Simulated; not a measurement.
**Collinear magnetic orders of RbMnF3**

A self-consistent run ends on one state, which hangs on the start. Several orders of RbMnF3 are therefore started and their energies compared.

Calculated with an electronic-structure code; LDA with U = 4 eV on Mn d; plane-wave spin-polarised DFT, collinear, default PAW files, self-consistent single point.

This is a report of a sequence of runs, with most program output left out.

## (1) Starting point

Symmetry: Pm-3m, No. 221, cubic system. The conventional cell has a = 4.232 Å, b = 4.232 Å, c = 4.232 Å, α = 90.00°, β = 90.00°, γ = 90.00°. Nearest to Rb lie 12 F at 2.99 Å. Nearest to Mn lie 6 F at 2.12 Å. F has 2 Mn at 2.12 Å and 4 Rb at 2.99 Å nearest. Farther neighbours and most contacts between anions are not listed.

As a file:

```cif
data_structure
_symmetry_space_group_name_H-M 'P 1'
_symmetry_Int_Tables_number 1
_cell_length_a 4.2325
_cell_length_b 4.2325
_cell_length_c 4.2325
_cell_angle_alpha 90.000
_cell_angle_beta 90.000
_cell_angle_gamma 90.000
_cell_volume 75.82
loop_
_atom_site_label
_atom_site_type_symbol
_atom_site_fract_x
_atom_site_fract_y
_atom_site_fract_z
_atom_site_occupancy
Rb1 Rb 0.00000 0.00000 0.00000 1
Mn2 Mn 0.50000 0.50000 0.50000 1
F3 F 0.50000 0.00000 0.50000 1
F4 F 0.50000 0.50000 0.00000 1
F5 F 0.00000 0.50000 0.50000 1
```

## (2) Run 1 (ferro +)

The first start has every moment pointing the same way.

input.yaml reads:

```yaml
crystal:
  lattice:
    - [4.23247214, 0.0, 0.0]
    - [0.0, 4.23247214, 0.0]
    - [0.0, 0.0, 4.23247214]
  atoms:
    - { symbol: Rb, position: [0.0, 0.0, 0.0] }
    - { symbol: Mn, position: [0.5, 0.5, 0.5], spin: 4.5 }
    - { symbol: F, position: [0.5, 0.0, 0.5] }
    - { symbol: F, position: [0.5, 0.5, 0.0] }
    - { symbol: F, position: [0.0, 0.5, 0.5] }
magnetization:
  spin_polarized: true
kpoints:
  mp_grid: { grid: [6, 6, 6] }
hamiltonian:
  xc: lda
  hubbard:
    sites: [{ species: Mn, l: d, u_eff: 4.0 }]
    projectors: ortho-atomic
scf:
  occupations: { method: fermi_dirac, width: 0.1 }
checkpoint:
  write: ground.run
  compress: false
  write_wavefunctions: false
  write_every: 100000
output:
  write_density: true
  write_potential: true
  elf: true
  volumetric_format: npy
```

Command:

```console
$ dft run input.yaml --threads 4 --pin off --max-ram 8192MiB --backend cpu --events-out ev --progress --plain --runs-dir out
```

Run time: 2.4 s. Hardware: 4 threads of Arm Neoverse V1, shared host; peak memory 0.44 GiB; 8.5 s of CPU time.

Site moment by atom:

```
atom  site moment (μB)
 Rb1              0.00
 Mn2              4.22
  F3              0.06
  F4              0.06
  F5              0.06
```

The run ends ferromagnetic, with moments up to 4.22 μB.

Spin density in the ac plane at fractional y = 0.500, with atoms of Mn and F within 0.2 Å of it.

Ten even steps from '_' (0.0 e/Å³) to '@' (8.4 e/Å³), each cell a mean:
```
____________________________
____________________________
____________________________
____________________________
______________..____________
__________..--++::__________
__________::##@@++..________
__________..++##--__________
____________..::..__________
____________________________
____________________________
____________________________
____________________________
____________________________
```
Columns run along a (4.2 Å), rows up along c (4.2 Å). Atoms in or near the plane, at fractional coordinates: Mn at (0.50, 0.50), F at (0.50, 0.00), F at (0.00, 0.50).

Valence density in the ac plane at fractional y = 0.500, with atoms of Mn and F within 0.2 Å of it. It is the smooth field of the valence electrons, not physical close to the nuclei.

Values in e/Å³, 14 rows by 14 columns, each cell a mean:
```
 0  0  0  0  0  2  7  9  5  1  0  0  0  0
 0  0  0  0  0  1  2  3  2  1  0  0  0  0
 0  0  0  0  0  0  1  1  0  0  0  0  0  0
 0  0  0  0  0  0  0  1  0  0  0  0  0  0
 2  1  0  0  0  1  2  3  2  0  0  0  1  1
 7  4  1  0  1  3 10 14  8  2  0  0  2  5
12  7  2  1  1  6 18 25 14  3  1  1  3  9
 9  5  1  0  1  4 13 18 10  2  0  1  2  7
 3  2  1  0  0  2  4  6  3  1  0  0  1  2
 1  0  0  0  0  0  1  1  1  0  0  0  0  0
 0  0  0  0  0  0  0  1  0  0  0  0  0  0
 0  0  0  0  0  1  1  2  1  0  0  0  0  0
 0  0  0  0  0  2  5  7  4  1  0  0  0  0
 0  0  0  0  1  3  9 12  7  2  0  0  0  0
```
Columns run along a (4.2 Å), rows up along c (4.2 Å). Atoms in or near the plane, at fractional coordinates: Mn at (0.50, 0.50), F at (0.50, 0.00), F at (0.00, 0.50).

ELF in the ac plane at fractional y = 0.500, with atoms of Mn and F within 0.2 Å of it. It is the smooth field of the valence electrons, not physical close to the nuclei.

Values, 14 rows by 14 columns, each cell a mean:
```
0.01 0.01 0.04 0.28 0.64 0.80 0.73 0.64 0.77 0.77 0.52 0.16 0.02 0.01
0.03 0.02 0.02 0.14 0.44 0.70 0.77 0.77 0.76 0.63 0.32 0.07 0.02 0.02
0.20 0.13 0.05 0.05 0.14 0.31 0.41 0.44 0.38 0.25 0.10 0.03 0.07 0.16
0.57 0.47 0.22 0.07 0.07 0.11 0.15 0.16 0.14 0.09 0.06 0.10 0.32 0.52
0.79 0.74 0.50 0.16 0.10 0.25 0.40 0.45 0.36 0.18 0.09 0.25 0.63 0.77
0.72 0.78 0.68 0.23 0.17 0.49 0.70 0.77 0.65 0.36 0.14 0.38 0.76 0.77
0.50 0.71 0.72 0.26 0.21 0.60 0.82 0.88 0.77 0.45 0.16 0.44 0.77 0.64
0.65 0.76 0.70 0.25 0.19 0.54 0.76 0.82 0.70 0.40 0.15 0.41 0.77 0.73
0.80 0.78 0.58 0.19 0.13 0.35 0.54 0.60 0.49 0.25 0.11 0.31 0.70 0.80
0.68 0.59 0.31 0.10 0.07 0.13 0.19 0.21 0.17 0.10 0.07 0.14 0.44 0.64
0.33 0.23 0.09 0.05 0.10 0.19 0.25 0.26 0.23 0.16 0.07 0.05 0.14 0.28
0.06 0.04 0.02 0.09 0.31 0.58 0.70 0.72 0.68 0.50 0.22 0.05 0.02 0.04
0.01 0.01 0.04 0.23 0.59 0.78 0.76 0.71 0.78 0.74 0.47 0.13 0.02 0.01
0.01 0.01 0.06 0.33 0.68 0.80 0.65 0.50 0.72 0.79 0.57 0.20 0.03 0.01
```
Columns run along a (4.2 Å), rows up along c (4.2 Å). Atoms in or near the plane, at fractional coordinates: Mn at (0.50, 0.50), F at (0.50, 0.00), F at (0.00, 0.50).

## (3) Start 2: antiferro q=(1/2,1/2,1/2) +−

Wavevectors q are in fractions of the reciprocal vectors of the first cell as typed.

Now an order with opposed moments, at the same cutoff and smearing.

The shells start from the occupation matrices of the lowest run so far, in the hope that the orders share one orbital state.

The cell is doubled to 10 atoms to hold this order.

input.yaml reads:

```yaml
crystal:
  lattice:
    - [8.46494428, 0.0, 0.0]
    - [4.23247214, 4.23247214, 0.0]
    - [4.23247214, 0.0, 4.23247214]
  atoms:
    - { symbol: Rb, position: [0.0, 0.0, 0.0] }
    - { symbol: Rb, position: [0.5, 0.0, 0.0] }
    - { symbol: Mn, position: [0.75, 0.5, 0.5], spin: 4.5 }
    - { symbol: Mn, position: [0.25, 0.5, 0.5], spin: -4.5 }
    - { symbol: F, position: [0.0, 0.0, 0.5] }
    - { symbol: F, position: [0.5, 0.0, 0.5] }
    - { symbol: F, position: [0.0, 0.5, 0.0] }
    - { symbol: F, position: [0.5, 0.5, 0.0] }
    - { symbol: F, position: [0.5, 0.5, 0.5] }
    - { symbol: F, position: [0.0, 0.5, 0.5] }
magnetization:
  spin_polarized: true
kpoints:
  mp_grid: { grid: [3, 6, 6] }
hamiltonian:
  xc: lda
  hubbard:
    occupation_matrices:
      a1_more:
        matrix:
          - [0.9955, 0.0, 0.0, 0.0, 0.0]
          - [0.0, 0.998, 0.0, 0.0, 0.0]
          - [0.0, 0.0, 0.998, 0.0, 0.0]
          - [0.0, 0.0, 0.0, 0.9955, 0.0]
          - [0.0, 0.0, 0.0, 0.0, 0.998]
      a1_less:
        matrix:
          - [0.079, 0.0, 0.0, 0.0, 0.0]
          - [0.0, 0.0286, 0.0, 0.0, 0.0]
          - [0.0, 0.0, 0.0286, 0.0, 0.0]
          - [0.0, 0.0, 0.0, 0.079, 0.0]
          - [0.0, 0.0, 0.0, 0.0, 0.0286]
    sites:
      - { site: 2, l: d, u_eff: 4.0, starting_ns: [{ spin: up, occupation_matrix: a1_more }, { spin: down, occupation_matrix: a1_less }] }
      - { site: 3, l: d, u_eff: 4.0, starting_ns: [{ spin: up, occupation_matrix: a1_less }, { spin: down, occupation_matrix: a1_more }] }
    projectors: ortho-atomic
scf:
  occupations: { method: fermi_dirac, width: 0.1 }
  lower_state_search: "off"
checkpoint:
  write: ground.run
  compress: false
  write_wavefunctions: false
  write_every: 100000
```

Wall time 2.9 s (4 threads); peak memory 0.69 GiB.

Site moment by atom:

```
atom  site moment (μB)
 Rb1              0.00
 Rb2              0.00
 Mn3              4.20
 Mn4             -4.20
  F5              0.00
  F6              0.00
  F7              0.00
  F8              0.00
  F9              0.00
 F10              0.00
```

The run ends antiferromagnetic, with moments up to 4.20 μB, 6.09 meV an atom below the first run in free energy.

## (4) Run 3 (antiferro q=(0,0,1/2) +−)

The density is converged from the given moments; the state reached depends on that start.

To compare like with like, the orbital state of the lowest run so far is carried over.

The cell is doubled to 10 atoms to hold this order.

This run holds the same structure in another cell (a 8.465 → 4.232 Å, b 5.986 → 4.232 Å, c 5.986 → 8.465 Å, α 60.0 → 90.0°, β 45.0 → 90.0°, γ 45.0 → 90.0°).

input.yaml reads:

```yaml
crystal:
  lattice:
    - [4.23247214, 0.0, 0.0]
    - [0.0, 4.23247214, 0.0]
    - [0.0, 0.0, 8.46494428]
  atoms:
    - { symbol: Rb, position: [0.0, 0.0, 0.0] }
    - { symbol: Rb, position: [0.0, 0.0, 0.5] }
    - { symbol: Mn, position: [0.5, 0.5, 0.25], spin: 4.5 }
    - { symbol: Mn, position: [0.5, 0.5, 0.75], spin: -4.5 }
    - { symbol: F, position: [0.5, 0.0, 0.25] }
    - { symbol: F, position: [0.5, 0.0, 0.75] }
    - { symbol: F, position: [0.5, 0.5, 0.0] }
    - { symbol: F, position: [0.5, 0.5, 0.5] }
    - { symbol: F, position: [0.0, 0.5, 0.25] }
    - { symbol: F, position: [0.0, 0.5, 0.75] }
magnetization:
  spin_polarized: true
kpoints:
  mp_grid: { grid: [6, 6, 3] }
hamiltonian:
  xc: lda
  hubbard:
    occupation_matrices:
      a1_more:
        matrix:
          - [0.9944, 0.0, 0.0, 0.0, 0.0]
          - [0.0, 0.998, 0.0, 0.0, 0.0]
          - [0.0, 0.0, 0.998, 0.0, 0.0]
          - [0.0, 0.0, 0.0, 0.9944, 0.0]
          - [0.0, 0.0, 0.0, 0.0, 0.998]
      a1_less:
        matrix:
          - [0.0855, 0.0, 0.0, 0.0, 0.0]
          - [0.0, 0.0294, 0.0, 0.0, 0.0]
          - [0.0, 0.0, 0.0294, 0.0, 0.0]
          - [0.0, 0.0, 0.0, 0.0855, 0.0]
          - [0.0, 0.0, 0.0, 0.0, 0.0294]
    sites:
      - { site: 2, l: d, u_eff: 4.0, starting_ns: [{ spin: up, occupation_matrix: a1_more }, { spin: down, occupation_matrix: a1_less }] }
      - { site: 3, l: d, u_eff: 4.0, starting_ns: [{ spin: up, occupation_matrix: a1_less }, { spin: down, occupation_matrix: a1_more }] }
    projectors: ortho-atomic
scf:
  occupations: { method: fermi_dirac, width: 0.1 }
  lower_state_search: "off"
checkpoint:
  write: ground.run
  compress: false
  write_wavefunctions: false
  write_every: 100000
```

The job ended after 5.5 s (4 threads; peak memory 0.77 GiB; 21 s of CPU time).

Site moment by atom:

```
atom  site moment (μB)
 Rb1              0.00
 Rb2              0.00
 Mn3              4.21
 Mn4             -4.21
  F5              0.05
  F6             -0.05
  F7              0.00
  F8              0.00
  F9              0.05
 F10             -0.05
```

The run ends antiferromagnetic, with moments up to 4.21 μB, 2.22 meV an atom below the first run in free energy.

## (5) Run 4 (antiferro q=(0,1/2,1/2) +−)

A self-consistent run from these starting moments shows which magnetic state they lead to.

To compare like with like, the orbital state of the lowest run so far is carried over.

This order needs a doubled cell of 10 atoms.

This run holds the same structure in another cell (b 4.232 → 8.465 Å, c 8.465 → 5.986 Å, α 90.0 → 45.0°).

input.yaml, the sections that differ from step 4:

```yaml
crystal:
  lattice:
    - [4.23247214, 0.0, 0.0]
    - [0.0, 8.46494428, 0.0]
    - [0.0, 4.23247214, 4.23247214]
  atoms:
    - { symbol: Rb, position: [0.0, 0.0, 0.0] }
    - { symbol: Rb, position: [0.0, 0.5, 0.0] }
    - { symbol: Mn, position: [0.5, 0.0, 0.5], spin: 4.5 }
    - { symbol: Mn, position: [0.5, 0.5, 0.5], spin: -4.5 }
    - { symbol: F, position: [0.5, 0.75, 0.5] }
    - { symbol: F, position: [0.5, 0.25, 0.5] }
    - { symbol: F, position: [0.5, 0.25, 0.0] }
    - { symbol: F, position: [0.5, 0.75, 0.0] }
    - { symbol: F, position: [0.0, 0.0, 0.5] }
    - { symbol: F, position: [0.0, 0.5, 0.5] }
kpoints:
  mp_grid: { grid: [6, 3, 6] }
# magnetization, hamiltonian, scf, checkpoint: as in step 4
```

Wall time 5.7 s (4 threads); peak memory 0.8 GiB.

The run ends antiferromagnetic, with moments up to 4.20 μB, 4.25 meV an atom below the first run in free energy.

## (6) Order 5, typed as ferro +

An open shell under U can end in several orbital states, so this order is run again from the occupation matrices of the lowest run so far.

input.yaml reads:

```yaml
crystal:
  lattice:
    - [4.23247214, 0.0, 0.0]
    - [0.0, 4.23247214, 0.0]
    - [0.0, 0.0, 4.23247214]
  atoms:
    - { symbol: Rb, position: [0.0, 0.0, 0.0] }
    - { symbol: Mn, position: [0.5, 0.5, 0.5], spin: 4.5 }
    - { symbol: F, position: [0.5, 0.0, 0.5] }
    - { symbol: F, position: [0.5, 0.5, 0.0] }
    - { symbol: F, position: [0.0, 0.5, 0.5] }
magnetization:
  spin_polarized: true
kpoints:
  mp_grid: { grid: [6, 6, 6] }
hamiltonian:
  xc: lda
  hubbard:
    occupation_matrices:
      a1_more:
        matrix:
          - [0.9944, 0.0, 0.0, 0.0, 0.0]
          - [0.0, 0.998, 0.0, 0.0, 0.0]
          - [0.0, 0.0, 0.998, 0.0, 0.0]
          - [0.0, 0.0, 0.0, 0.9944, 0.0]
          - [0.0, 0.0, 0.0, 0.0, 0.998]
      a1_less:
        matrix:
          - [0.0855, 0.0, 0.0, 0.0, 0.0]
          - [0.0, 0.0294, 0.0, 0.0, 0.0]
          - [0.0, 0.0, 0.0294, 0.0, 0.0]
          - [0.0, 0.0, 0.0, 0.0855, 0.0]
          - [0.0, 0.0, 0.0, 0.0, 0.0294]
    sites:
      - { site: 1, l: d, u_eff: 4.0, starting_ns: [{ spin: up, occupation_matrix: a1_more }, { spin: down, occupation_matrix: a1_less }] }
    projectors: ortho-atomic
scf:
  occupations: { method: fermi_dirac, width: 0.1 }
  lower_state_search: "off"
checkpoint:
  write: ground.run
  compress: false
  write_wavefunctions: false
  write_every: 100000
```

The job ended after 2.4 s (4 threads; peak memory 0.44 GiB).

The run ends ferromagnetic, with moments up to 4.22 μB.

It ends on the same state as the earlier run of this order.

## (7) Energies of the orders

Lowest of the starts tried; no proof of the ground state. Ranking, by row:

```
                 typed order        final state  order kept  energy over the lowest (meV an atom)  energy (meV a magnetic atom)  largest moment (μB)  net moment (μB a cell)  atoms
antiferro q=(1/2,1/2,1/2) +-  antiferromagnetic         yes                                     0                             0                4.196                       0     10
  antiferro q=(0,1/2,1/2) +-  antiferromagnetic         yes                                 1.841                         9.207                4.204                       0     10
    antiferro q=(0,0,1/2) +-  antiferromagnetic         yes                                  3.87                         19.35                4.211                       0     10
                     ferro +      ferromagnetic         yes                                 6.094                         30.47                4.219                       5      5
```

## (8) Against a Heisenberg model

Couplings from a run on the lowest state (constrained moments), the nearest shells, then any above a tenth of the largest J:

```
 pair  distance (Å)  mean J (meV)  range within the shell (meV)
Mn–Mn          4.23         -2.46                             0
Mn–Mn          5.99       -0.0359                             0
Mn–Mn          7.33      -0.00162                             0
Mn–Mn          8.46       0.00615                             0
Mn–Mn          9.46        1.6e-4                             0
```

With E = −Σ J e·e over ordered pairs, summed pair by pair out to 10.37 Å, the orders cost (meV a magnetic atom):

```
                 typed order  self-consistent  from the couplings
antiferro q=(1/2,1/2,1/2) +-              0.0                 0.0
  antiferro q=(0,1/2,1/2) +-              9.2                 9.3
    antiferro q=(0,0,1/2) +-             19.3                19.1
                     ferro +             30.5                29.6
```

## (9) What came out

- lowest state found: antiferromagnetic (typed antiferro q=(1/2,1/2,1/2) +−)
- largest site moment in that state: 4.20 μB
- net moment a cell in that state: 0 μB
- next state: antiferromagnetic, 9.21 meV a magnetic atom higher

Of the runs that finished, the antiferromagnetic state from the start «antiferro q=(1/2,1/2,1/2) +−» lies lowest, with moments up to 4.20 μB, 9.2 meV a magnetic atom below the next, another antiferromagnetic state. The moments on Mn change by no more than 1 % between the orders, so they keep their size. The couplings rank the orders as the self-consistent runs do; the largest miss is 0.894 meV, on an order at 30.5 meV.

What this leaves open: Only 4 distinct end states were reached, which is no proof of the ground state: further patterns and wavevectors are not in the ranking. The cell is a computed entry of a database, at its computed volume; whether it is the phase that this substance takes at low temperature was not checked, so the results belong to this structure alone. The program's own search for lower states was off in the run that this rests on.

[Logs and program files are shortened in this print: banners, set-up blocks, solver, clock and traceback lines can be left out without a mark of their own.]

[Logs are printed without paths, hosts, clocks, repeated set-up lines and the standing remarks that a program may print on its own settings, such as how far it seeks lower states.]

[Hosts, paths, dates, database ids (printed as entryN), source tags and the programs' standing remarks are cut or masked in the printed files.]

[Where a cell is said to come from a database of computed structures, the database is the Materials Project.]
